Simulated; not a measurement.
## GaAs: band edges against volume

How do the gap and the masses of GaAs follow its volume? The cell was relaxed beforehand at this level; its volume lies 0.6 % over that of the starting entry.

Method: DFT r2SCAN, spin-orbit coupling, plane waves, PAW; PAW set soft_1.

Most raw output is cut from this account.

**1. Starting point**

Symmetry: F-43m, No. 216, cubic system. Conventional cell: a = 5.665 Å, b = 5.665 Å, c = 5.665 Å, α = 90.00°, β = 90.00°, γ = 90.00°. Ga has 4 As at 2.45 Å nearest. Nearest to As lie 4 Ga at 2.45 Å. Farther neighbours are not listed.

Coordinates:

```cif
data_structure
_symmetry_space_group_name_H-M 'P 1'
_symmetry_Int_Tables_number 1
_cell_length_a 4.0057
_cell_length_b 4.0057
_cell_length_c 4.0057
_cell_angle_alpha 60.000
_cell_angle_beta 60.000
_cell_angle_gamma 60.000
_cell_volume 45.45
loop_
_atom_site_label
_atom_site_type_symbol
_atom_site_fract_x
_atom_site_fract_y
_atom_site_fract_z
_atom_site_occupancy
Ga1 Ga 0.00000 0.00000 0.00000 1
As2 As 0.75000 0.75000 0.75000 1
```

**2. Tight relaxation**

The runs that follow take small differences, which need a base closer to rest than an ordinary relaxation gives.

Input file input.yaml:

```yaml
crystal:
  lattice:
    - [0.0, 2.8324762587, 2.8324762587]
    - [2.8324762587, 0.0, 2.8324762587]
    - [2.8324762587, 2.8324762587, 0.0]
  atoms:
    - { symbol: Ga, position: [0.0, 0.0, 0.0] }
    - { symbol: As, position: [0.75, 0.75, 0.75] }
kpoints:
  mp_grid: { grid: [6, 6, 6] }
hamiltonian:
  xc: r2scan
  pseudopotentials: { kind: paw_fr, paw: { folder: soft_1 } }
scf:
  occupations: { method: fixed }
output:
  forces: true
  stress: true
  eigenvalues: true
magnetization:
  noncollinear: true
  spin_orbit: true
relax:
  adjacent_minimum: "off"
  f_tol: 0.001
  max_steps: 60
  cell: { stress_tol: 0.01 }
```

Command:

```
dft run input.yaml --threads 4 --pin off --max-ram 9216MiB --backend cpu --events-out ev --progress --plain --runs-dir out
```

Run time: 19 s. Hardware: 4 threads of Intel Xeon at 2.50GHz (Skylake/Cascade Lake), shared host; peak memory 0.74 GiB; 59 s of CPU time.

Little changed from the start: no atom moved by 0.005 Å and no cell edge by 0.1 %.

This step gave:

```yaml
free_energy: -8650.2755 eV
pressure: 0.001844 GPa
energy_per_atom: -4325.1378 eV
volume_per_atom: 22.72 Å³/atom
vbm_k: 0, 0, 0
cbm_k: 0, 0, 0
gap_on_the_ground_state_mesh: 0.8659 eV
direct_gap_on_the_ground_state_mesh: 0.8659 eV
```

**3. Cell, V/V0 = 1**

A single point: the atoms stay put, and the electrons are solved self-consistently.

The unstrained member of the series.

Changes to input.yaml since step 2:

```diff
@@ -14,3 +14,3 @@
 scf:
-  occupations: { method: fixed }
+  occupations: { method: gaussian, width: 0.02 }
 output:
@@ -22,6 +22 @@
   spin_orbit: true
-relax:
-  adjacent_minimum: "off"
-  f_tol: 0.001
-  max_steps: 60
-  cell: { stress_tol: 0.01 }
```

Run time: 10 s. Hardware: 4 threads; peak memory 0.7 GiB; 29 s of CPU time.

The pressure is 0.00 GPa.

The run ends at a pressure of 0.00 GPa.

**4. Band edges, V/V0 = 1**

Central differences along 13 directions give the curvature at each extremum. Two step lengths are used, which the caption names.

input.yaml, the sections that differ from step 3:

```yaml
scf:
  occupations: { method: gaussian, width: 0.01 }
  n_extra_bands: 16
output:
  eigenvalues: true
  eigenstates:
    kpoints:
      - [0.0, 0.0, 0.0]
      - [0.0, 0.003606421, 0.003606421]
      - [0.003606421, 0.0, 0.003606421]
      - [0.003606421, 0.003606421, 0.0]
      - [0.002550125, 0.002550125, 0.005100249]
      - [-0.002550125, 0.002550125, 0.0]
      - [0.002550125, 0.005100249, 0.002550125]
      - [-0.002550125, 0.0, 0.002550125]
      [... 204 more points cut here ...]
checkpoint:
  read: start.run
  write: ck
  compress: false
  write_wavefunctions: false
  write_every: 100000
# crystal, kpoints, hamiltonian, magnetization: as in step 3
```

The job ended after 45 s (4 threads; peak memory 0.94 GiB).

Principal masses from central differences at 0.008 and 0.03 1/Å; none where several bands meet, where no mass tensor could be fitted or where the gap at the point is too small for a parabola. Band extrema:

```
      band     point  k1      k2      k3  valleys in the zone  degeneracy  E - E_VBM (eV)  direct gap there (eV)  m1 (m_e)  m2 (m_e)  m3 (m_e)  DOS mass of one valley (m_e)  conductivity mass (m_e)  non-parabolicity (1/eV)
conduction         Γ   0       0       0                    1           2          0.8659                 0.8659    0.0501    0.0501    0.0501                        0.0501                   0.0501                      1.2
conduction         L   0       0    -0.5                    4           2           1.251                  2.435     0.109     0.109      1.71                         0.274                    0.159                     0.32
conduction  Γ-X 0.85   0  0.4245  0.4245                    6           2           1.605                  4.329     0.215     0.215      1.02                         0.361                    0.292                        -
   valence         Γ   0       0       0                    1           4               0                 0.8659         -         -         -                             -                        -                        -
```

The gap is 0.866 eV.

**5. Cell, V/V0 = 0.98**

The volume is imposed; shape and ions relax where symmetry leaves them free.

The cell differs from the one that the last finished run ended in (a 4.006 → 3.979 Å, b 4.006 → 3.979 Å, c 4.006 → 3.979 Å).

input.yaml, the sections that differ from step 4:

```yaml
crystal:
  lattice:
    - [0.0, 2.8134657781, 2.8134657781]
    - [2.8134657781, 0.0, 2.8134657781]
    - [2.8134657781, 2.8134657781, 0.0]
  atoms:
    - { symbol: Ga, position: [0.0, 0.0, 0.0] }
    - { symbol: As, position: [0.75, 0.75, 0.75] }
scf:
  occupations: { method: gaussian, width: 0.02 }
output:
  forces: true
  stress: true
  eigenvalues: true
# kpoints, hamiltonian, magnetization: as in step 4
# checkpoint: removed
```

Elapsed: 8.7 s, on 4 threads; peak memory 0.7 GiB.

The pressure is 1.54 GPa.

The run ends at a pressure of 1.54 GPa.

**6. Band edges, V/V0 = 0.98**

input.yaml, the sections that differ from step 5:

```yaml
scf:
  occupations: { method: gaussian, width: 0.01 }
  n_extra_bands: 16
output:
  eigenvalues: true
  eigenstates:
    kpoints:
      - [0.0, 0.0, 0.0]
      - [0.0, 0.003582216, 0.003582216]
      - [0.003582216, 0.0, 0.003582216]
      - [0.003582216, 0.003582216, 0.0]
      - [0.002533009, 0.002533009, 0.005066018]
      - [-0.002533009, 0.002533009, 0.0]
      - [0.002533009, 0.005066018, 0.002533009]
      - [-0.002533009, 0.0, 0.002533009]
      [... 151 more points cut here ...]
checkpoint:
  read: start.run
  write: ck
  compress: false
  write_wavefunctions: false
  write_every: 100000
# crystal, kpoints, hamiltonian, magnetization: as in step 5
```

Elapsed: 36 s, on 4 threads; peak memory 0.84 GiB.

Principal masses from central differences at 0.008 and 0.03 1/Å; none where several bands meet, where no mass tensor could be fitted or where the gap at the point is too small for a parabola. Band extrema:

| band | point | k1 | k2 | k3 | valleys in the zone | degeneracy | E - E_VBM (eV) | direct gap there (eV) | m1 (m_e) | m2 (m_e) | m3 (m_e) | DOS mass of one valley (m_e) | conductivity mass (m_e) | non-parabolicity (1/eV) |
| --- | --- | --- | --- | --- | --- | --- | --- | --- | --- | --- | --- | --- | --- | --- |
| conduction | Γ | 0 | 0 | 0 | 1 | 2 | 1.029 | 1.029 | 0.0576 | 0.0576 | 0.0576 | 0.0576 | 0.0576 | 1 |
| conduction | L | 0 | 0.5 | 0 | 4 | 2 | 1.313 | 2.529 | 0.11 | 0.11 | 1.71 | 0.275 | 0.16 | 0.39 |
| valence | Γ | 0 | 0 | 0 | 1 | 4 | 0 | 1.029 | - | - | - | - | - | - |

The gap is 1.029 eV, +163 meV against the first member of the series.

**7. Cell, V/V0 = 1.02**

The cell differs from the one that the last finished run ended in (a 3.979 → 4.032 Å, b 3.979 → 4.032 Å, c 3.979 → 4.032 Å).

input.yaml, the sections that differ from step 6:

```yaml
crystal:
  lattice:
    - [0.0, 2.8512349263, 2.8512349263]
    - [2.8512349263, 0.0, 2.8512349263]
    - [2.8512349263, 2.8512349263, 0.0]
  atoms:
    - { symbol: Ga, position: [0.0, 0.0, 0.0] }
    - { symbol: As, position: [0.75, 0.75, 0.75] }
scf:
  occupations: { method: gaussian, width: 0.02 }
output:
  forces: true
  stress: true
  eigenvalues: true
# kpoints, hamiltonian, magnetization: as in step 6
# checkpoint: removed
```

Wall time 9.7 s (4 threads); peak memory 0.72 GiB.

The pressure is -1.38 GPa.

The run ends at a pressure of -1.38 GPa.

**8. Band edges, V/V0 = 1.02**

input.yaml, the sections that differ from step 7:

```yaml
scf:
  occupations: { method: gaussian, width: 0.01 }
  n_extra_bands: 16
output:
  eigenvalues: true
  eigenstates:
    kpoints:
      - [0.0, 0.0, 0.0]
      - [0.0, 0.003630305, 0.003630305]
      - [0.003630305, 0.0, 0.003630305]
      - [0.003630305, 0.003630305, 0.0]
      - [0.002567013, 0.002567013, 0.005134027]
      - [-0.002567013, 0.002567013, 0.0]
      - [0.002567013, 0.005134027, 0.002567013]
      - [-0.002567013, 0.0, 0.002567013]
      [... 151 more points cut here ...]
checkpoint:
  read: start.run
  write: ck
  compress: false
  write_wavefunctions: false
  write_every: 100000
# crystal, kpoints, hamiltonian, magnetization: as in step 7
```

Elapsed: 38 s, on 4 threads; peak memory 0.86 GiB; 2.4 min of CPU time.

Principal masses from central differences at 0.008 and 0.03 1/Å; none where several bands meet, where no mass tensor could be fitted or where the gap at the point is too small for a parabola. Band extrema:

| band | point | k1 | k2 | k3 | valleys in the zone | degeneracy | E - E_VBM (eV) | direct gap there (eV) | m1 (m_e) | m2 (m_e) | m3 (m_e) | DOS mass of one valley (m_e) | conductivity mass (m_e) | non-parabolicity (1/eV) |
| --- | --- | --- | --- | --- | --- | --- | --- | --- | --- | --- | --- | --- | --- | --- |
| conduction | Γ | 0 | 0 | 0 | 1 | 2 | 0.7083 | 0.7083 | 0.0425 | 0.0425 | 0.0425 | 0.0425 | 0.0425 | 1.4 |
| conduction | L | 0 | 0.5 | 0 | 4 | 2 | 1.19 | 2.345 | 0.108 | 0.108 | 1.7 | 0.271 | 0.157 | 0.41 |
| valence | Γ | 0 | 0 | 0 | 1 | 4 | 0 | 0.7083 | - | - | - | - | - | - |

The gap is 0.708 eV, -158 meV against the first member of the series.

**9. Cell, V/V0 = 0.96**

The cell differs from the one that the last finished run ended in (a 4.032 → 3.952 Å, b 4.032 → 3.952 Å, c 4.032 → 3.952 Å).

input.yaml, the sections that differ from step 8:

```yaml
crystal:
  lattice:
    - [0.0, 2.7941948598, 2.7941948598]
    - [2.7941948598, 0.0, 2.7941948598]
    - [2.7941948598, 2.7941948598, 0.0]
  atoms:
    - { symbol: Ga, position: [0.0, 0.0, 0.0] }
    - { symbol: As, position: [0.75, 0.75, 0.75] }
scf:
  occupations: { method: gaussian, width: 0.02 }
output:
  forces: true
  stress: true
  eigenvalues: true
# kpoints, hamiltonian, magnetization: as in step 8
# checkpoint: removed
```

The job ended after 9.5 s (4 threads; peak memory 0.71 GiB).

The pressure is 3.27 GPa.

The run ends at a pressure of 3.27 GPa.

**10. Band edges, V/V0 = 0.96**

input.yaml, the sections that differ from step 9:

```yaml
scf:
  occupations: { method: gaussian, width: 0.01 }
  n_extra_bands: 16
output:
  eigenvalues: true
  eigenstates:
    kpoints:
      - [0.0, 0.0, 0.0]
      - [0.0, 0.003557679, 0.003557679]
      - [0.003557679, 0.0, 0.003557679]
      - [0.003557679, 0.003557679, 0.0]
      - [0.002515659, 0.002515659, 0.005031318]
      - [-0.002515659, 0.002515659, 0.0]
      - [0.002515659, 0.005031318, 0.002515659]
      - [-0.002515659, 0.0, 0.002515659]
      [... 151 more points cut here ...]
checkpoint:
  read: start.run
  write: ck
  compress: false
  write_wavefunctions: false
  write_every: 100000
# crystal, kpoints, hamiltonian, magnetization: as in step 9
```

It took 36 s on 4 threads; peak memory 0.82 GiB; 2.3 min of CPU time.

Principal masses from central differences at 0.008 and 0.03 1/Å; none where several bands meet, where no mass tensor could be fitted or where the gap at the point is too small for a parabola. Band extrema:

```csv
band,point,k1,k2,k3,valleys in the zone,degeneracy,E - E_VBM (eV),direct gap there (eV),m1 (m_e),m2 (m_e),m3 (m_e),DOS mass of one valley (m_e),conductivity mass (m_e),non-parabolicity (1/eV)
conduction,Γ,0,0,0,1,2,1.197,1.197,0.0651,0.0651,0.0651,0.0651,0.0651,0.94
conduction,L,0,0.5,0,4,2,1.377,2.627,0.112,0.112,1.71,0.277,0.162,0.38
valence,Γ,0,0,0,1,4,0,1.197,-,-,-,-,-,-
```

The gap is 1.197 eV, +331 meV against the first member of the series.

**11. Cell, V/V0 = 1.04**

The cell differs from the one that the last finished run ended in (a 3.952 → 4.058 Å, b 3.952 → 4.058 Å, c 3.952 → 4.058 Å).

input.yaml, the sections that differ from step 10:

```yaml
crystal:
  lattice:
    - [0.0, 2.8697499576, 2.8697499576]
    - [2.8697499576, 0.0, 2.8697499576]
    - [2.8697499576, 2.8697499576, 0.0]
  atoms:
    - { symbol: Ga, position: [0.0, 0.0, 0.0] }
    - { symbol: As, position: [0.75, 0.75, 0.75] }
scf:
  occupations: { method: gaussian, width: 0.02 }
output:
  forces: true
  stress: true
  eigenvalues: true
# kpoints, hamiltonian, magnetization: as in step 10
# checkpoint: removed
```

The job ended after 10 s (4 threads; peak memory 0.73 GiB; 33 s of CPU time).

The pressure is -2.61 GPa.

The run ends at a pressure of -2.61 GPa.

**12. Band edges, V/V0 = 1.04**

input.yaml, the sections that differ from step 11:

```yaml
scf:
  occupations: { method: gaussian, width: 0.01 }
  n_extra_bands: 16
output:
  eigenvalues: true
  eigenstates:
    kpoints:
      - [0.0, 0.0, 0.0]
      - [0.0, 0.003653879, 0.003653879]
      - [0.003653879, 0.0, 0.003653879]
      - [0.003653879, 0.003653879, 0.0]
      - [0.002583683, 0.002583683, 0.005167365]
      - [-0.002583683, 0.002583683, 0.0]
      - [0.002583683, 0.005167365, 0.002583683]
      - [-0.002583683, 0.0, 0.002583683]
      [... 151 more points cut here ...]
checkpoint:
  read: start.run
  write: ck
  compress: false
  write_wavefunctions: false
  write_every: 100000
# crystal, kpoints, hamiltonian, magnetization: as in step 11
```

The job ended after 46 s (4 threads; peak memory 0.87 GiB; 2.9 min of CPU time).

Principal masses from central differences at 0.008 and 0.03 1/Å; none where several bands meet, where no mass tensor could be fitted or where the gap at the point is too small for a parabola. Band extrema:

```
      band  point  k1   k2  k3  valleys in the zone  degeneracy  E - E_VBM (eV)  direct gap there (eV)  m1 (m_e)  m2 (m_e)  m3 (m_e)  DOS mass of one valley (m_e)  conductivity mass (m_e)  non-parabolicity (1/eV)
conduction      Γ   0    0   0                    1           2          0.5558                 0.5558    0.0349    0.0349    0.0349                        0.0349                   0.0349                      1.7
conduction      L   0  0.5   0                    4           2           1.132                  2.257     0.107     0.107       1.7                         0.269                    0.156                     0.42
   valence      Γ   0    0   0                    1           4               0                 0.5558         -         -         -                             -                        -                        -
```

The gap is 0.556 eV, -310 meV against the first member of the series.

**13. Cell, V/V0 = 0.94**

The cell differs from the one that the last finished run ended in (a 4.058 → 3.924 Å, b 4.058 → 3.924 Å, c 4.058 → 3.924 Å).

input.yaml, the sections that differ from step 12:

```yaml
crystal:
  lattice:
    - [0.0, 2.7746543963, 2.7746543963]
    - [2.7746543963, 0.0, 2.7746543963]
    - [2.7746543963, 2.7746543963, 0.0]
  atoms:
    - { symbol: Ga, position: [0.0, 0.0, 0.0] }
    - { symbol: As, position: [0.75, 0.75, 0.75] }
scf:
  occupations: { method: gaussian, width: 0.02 }
output:
  forces: true
  stress: true
  eigenvalues: true
# kpoints, hamiltonian, magnetization: as in step 12
# checkpoint: removed
```

Wall time 11 s (4 threads); peak memory 0.69 GiB.

The pressure is 5.19 GPa.

The run ends at a pressure of 5.19 GPa.

**14. Band edges, V/V0 = 0.94**

input.yaml, the sections that differ from step 13:

```yaml
scf:
  occupations: { method: gaussian, width: 0.01 }
  n_extra_bands: 16
output:
  eigenvalues: true
  eigenstates:
    kpoints:
      - [0.0, 0.0, 0.0]
      - [0.0, 0.0035328, 0.0035328]
      - [0.0035328, 0.0, 0.0035328]
      - [0.0035328, 0.0035328, 0.0]
      - [0.002498067, 0.002498067, 0.004996133]
      - [-0.002498067, 0.002498067, 0.0]
      - [0.002498067, 0.004996133, 0.002498067]
      - [-0.002498067, 0.0, 0.002498067]
      [... 204 more points cut here ...]
checkpoint:
  read: start.run
  write: ck
  compress: false
  write_wavefunctions: false
  write_every: 100000
# crystal, kpoints, hamiltonian, magnetization: as in step 13
```

Wall time 46 s (4 threads); peak memory 0.91 GiB; 2.9 min of CPU time.

Principal masses from central differences at 0.008 and 0.03 1/Å; none where several bands meet, where no mass tensor could be fitted or where the gap at the point is too small for a parabola. Band extrema:

| band | point | k1 | k2 | k3 | valleys in the zone | degeneracy | E - E_VBM (eV) | direct gap there (eV) | m1 (m_e) | m2 (m_e) | m3 (m_e) | DOS mass of one valley (m_e) | conductivity mass (m_e) | non-parabolicity (1/eV) |
| --- | --- | --- | --- | --- | --- | --- | --- | --- | --- | --- | --- | --- | --- | --- |
| conduction | Γ | 0 | 0 | 0 | 1 | 2 | 1.37 | 1.37 | 0.0724 | 0.0724 | 0.0724 | 0.0724 | 0.0724 | 0.86 |
| conduction | L | 0 | 0.5 | 0 | 4 | 2 | 1.444 | 2.728 | 0.113 | 0.113 | 1.72 | 0.28 | 0.164 | 0.39 |
| valence | Γ | 0 | 0 | 0 | 1 | 4 | 0 | 1.37 | - | - | - | - | - | - |
| conduction | Γ-X 0.86 | 0 | 0.4317 | 0.4317 | 6 | 2 | 1.509 | 4.479 | 0.212 | 0.212 | 1.17 | 0.375 | 0.291 | - |

The gap is 1.370 eV, +504 meV against the first member of the series.

**15. Cell, V/V0 = 1.06**

The cell differs from the one that the last finished run ended in (a 3.924 → 4.084 Å, b 3.924 → 4.084 Å, c 3.924 → 4.084 Å).

input.yaml, the sections that differ from step 14:

```yaml
crystal:
  lattice:
    - [0.0, 2.8880291126, 2.8880291126]
    - [2.8880291126, 0.0, 2.8880291126]
    - [2.8880291126, 2.8880291126, 0.0]
  atoms:
    - { symbol: Ga, position: [0.0, 0.0, 0.0] }
    - { symbol: As, position: [0.75, 0.75, 0.75] }
scf:
  occupations: { method: gaussian, width: 0.02 }
output:
  forces: true
  stress: true
  eigenvalues: true
# kpoints, hamiltonian, magnetization: as in step 14
# checkpoint: removed
```

Run time: 9.9 s. Hardware: 4 threads; peak memory 0.72 GiB; 32 s of CPU time.

The pressure is -3.71 GPa.

The run ends at a pressure of -3.71 GPa.

(Part 1 of 2 ends here.)

[Launcher and loader lines and one remark on files are left out of these logs.]

[Logs are printed without paths, hosts, clocks, repeated set-up lines and the standing remarks that a program may print on its own settings, such as how far it seeks lower states.]

[Hosts, paths, dates, database ids (printed as entryN), source tags and the programs' standing remarks are cut or masked in the printed files.]
